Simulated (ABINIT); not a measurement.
An input for ABINIT 10.8.3.22 (patched build) (MgS (Niningerite)):

```
acell 3*1.0 Angstrom
rprim 
  0.000000000000 2.601650000000 2.601650000000
  2.601650000000 0.000000000000 2.601650000000
  2.601650000000 2.601650000000 0.000000000000
ntypat 2
znucl 12 16
natom 2
typat 1 2
xred 
  0.000000000000 0.000000000000 0.000000000000
  0.500000000000 0.500000000000 0.500000000000
pp_dirpath "pseudos"
pseudos "Mg.upf, S.upf"
ecut 38
ngkpt 8 8 8
nshiftk 1
shiftk 0.11 0.21 0.31
kptopt 3
chksymbreak 0
iscf -2
irdden 1
istwfk *1
nband 22
nbdbuf 4
tolwfr 1e-09
nstep 60
prtvol 0
indata_prefix "in"
outdata_prefix "out"
tmpdata_prefix "tmp"
```

```sh
abinit run.abi > log
```

Question: How long will it take on 1 MPI rank of Intel Xeon Platinum 8559C (Emerald Rapids), shared host, and how much memory?

It took 5.2 min; on shared hardware allow 2.6 min to 10 min. Peak host memory was 0.52 GiB.

[Paths, hosts, dates, memory and timing lines, banners, echoed tables and standing remarks are left out of the program output.]

[Logs are printed without paths, hosts, clocks, repeated set-up lines and the standing remarks that a program may print on its own settings, such as how far it seeks lower states.]

[Runs of the session that timed out or met a known fault of the program may be left out.]

[Hosts, paths, dates, database ids (printed as entryN), source tags and the programs' standing remarks are cut or masked in the printed files.]

[G0W0 gaps are taken among the corrected bands and points alone; a level outside them can change the order at an edge.]

[Where the unnamed code stands beside ABINIT at settings called matched, ABINIT's density can come from a denser mesh and the files from another edition; pairs whose starting gaps differed by over 0.03 eV were left out, so agreement reads better than it is.]
